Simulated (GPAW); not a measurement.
Two runs on BaLiF3 (Pm-3m).

```
Ba Li F
1.0
     3.98858    0.00000    0.00000
     0.00000    3.98858    0.00000
     0.00000    0.00000    3.98858
Ba Li F
1 1 3
Direct
  0.00000 0.00000 0.00000
  0.50000 0.50000 0.50000
  0.00000 0.50000 0.50000
  0.50000 0.50000 0.00000
  0.50000 0.00000 0.50000
```

The cell and positions are those that the Materials Project relaxed with its own functionals (PBE, PBE+U or r2SCAN), kept fixed. Spin-orbit coupling is left out unless a run names it.

The first (GPAW, G0W0 on LDA, PAW, 4×4×4 mesh, 135 bands, screening to 96 eV, Godby-Needs plasmon pole) moved the gap on the mesh from 6.51 eV to 9.78 eV.

**Question.** What gap does the second give (GPAW, one-shot PBE0 on LDA, PAW, 4×4×4 mesh, static)?

9.95 eV, that is +0.17 eV from the first. A hybrid holds a fixed share of exchange, and no screening is computed.

The 4×4×4 mesh is coarse for this cell, which bears on the long-range parts of exchange and screening.

Measured cost of this study's runs, whether or not they are used above (GPAW, BaLiF3, 5 atoms, cutoff 600 eV), all on 4 MPI ranks of Arm Neoverse V1, shared host:

| run | level | k-mesh | bands | screening cutoff | frequencies | wall time |
| --- | --- | --- | --- | --- | --- | --- |
| SCF | LDA | 6×6×6 | – | – | – | 8.6 s |
| states at fixed density | LDA | 4×4×4 | 301 | – | – | 35 s |
| G0W0 | LDA | 4×4×4 | 135 | 96 eV | plasmon pole | 45 s |
| hybrid levels | PBE0 on LDA | 4×4×4 | – | – | – | 3.9 s |

Each time is that of one step. Some steps read the files of earlier runs, which need not all be listed here.

[Paths, hosts, dates, memory and timing lines, banners, echoed tables and standing remarks are left out of the program output.]

[Logs are printed without paths, hosts, clocks, repeated set-up lines and the standing remarks that a program may print on its own settings, such as how far it seeks lower states.]

[Runs of the session that timed out or met a known fault of the program may be left out.]

[Hosts, paths, dates, database ids (printed as entryN), source tags and the programs' standing remarks are cut or masked in the printed files.]
